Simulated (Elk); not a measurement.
An input for Elk 11.2.3 (patched build) (BeTe (F-43m)):

```
tasks
  185
  186
  187

xctype
  20

rgkmax
  8.5

gmaxvr
  18.0

lmaxapw
  10

lmaxo
  8

nxlo
  2

lorbcnd
  .true.

autolinengy
  .true.

tshift
  .false.

ngridk
  4 4 4

vkloff
  0.05 0.15 0.25

nempty
  10

swidth
  0.00551

scissor
  0.02164

gmaxrf
  2.5

wplot
  264 100 0
  0.0 0.4861

optcomp
  1 1
  2 2
  3 3

nvbse
  3

ncbse
  3

hxbse
  .false.

sppath
  './'

avec
  -0.0000000000 5.3506816417 5.3506816417
  5.3506816417 0.0000000000 5.3506816417
  5.3506816417 5.3506816417 0.0000000000

atoms
  2
  'Be.in'
  1
  0.0000000000 0.0000000000 0.0000000000
  'Te.in'
  1
  0.7500000000 0.7500000000 0.7500000000
```

```sh
OMP_NUM_THREADS=4 elk > log
```

Estimate wall time and host memory on 4 threads of Arm Neoverse V2, shared host.

It took 25 s; on shared hardware allow 12 s to 50 s. Peak host memory was 0.15 GiB.

The matrix is small, so building the kernel's matrix elements and any screening outweighs its diagonalisation.

[Paths, hosts, dates, memory and timing lines, banners, echoed tables and standing remarks are left out of the program output.]

[Logs are printed without paths, hosts, clocks, repeated set-up lines and the standing remarks that a program may print on its own settings, such as how far it seeks lower states.]

[Runs of the session that timed out or met a known fault of the program may be left out.]

[Hosts, paths, dates, database ids (printed as entryN), source tags and the programs' standing remarks are cut or masked in the printed files.]
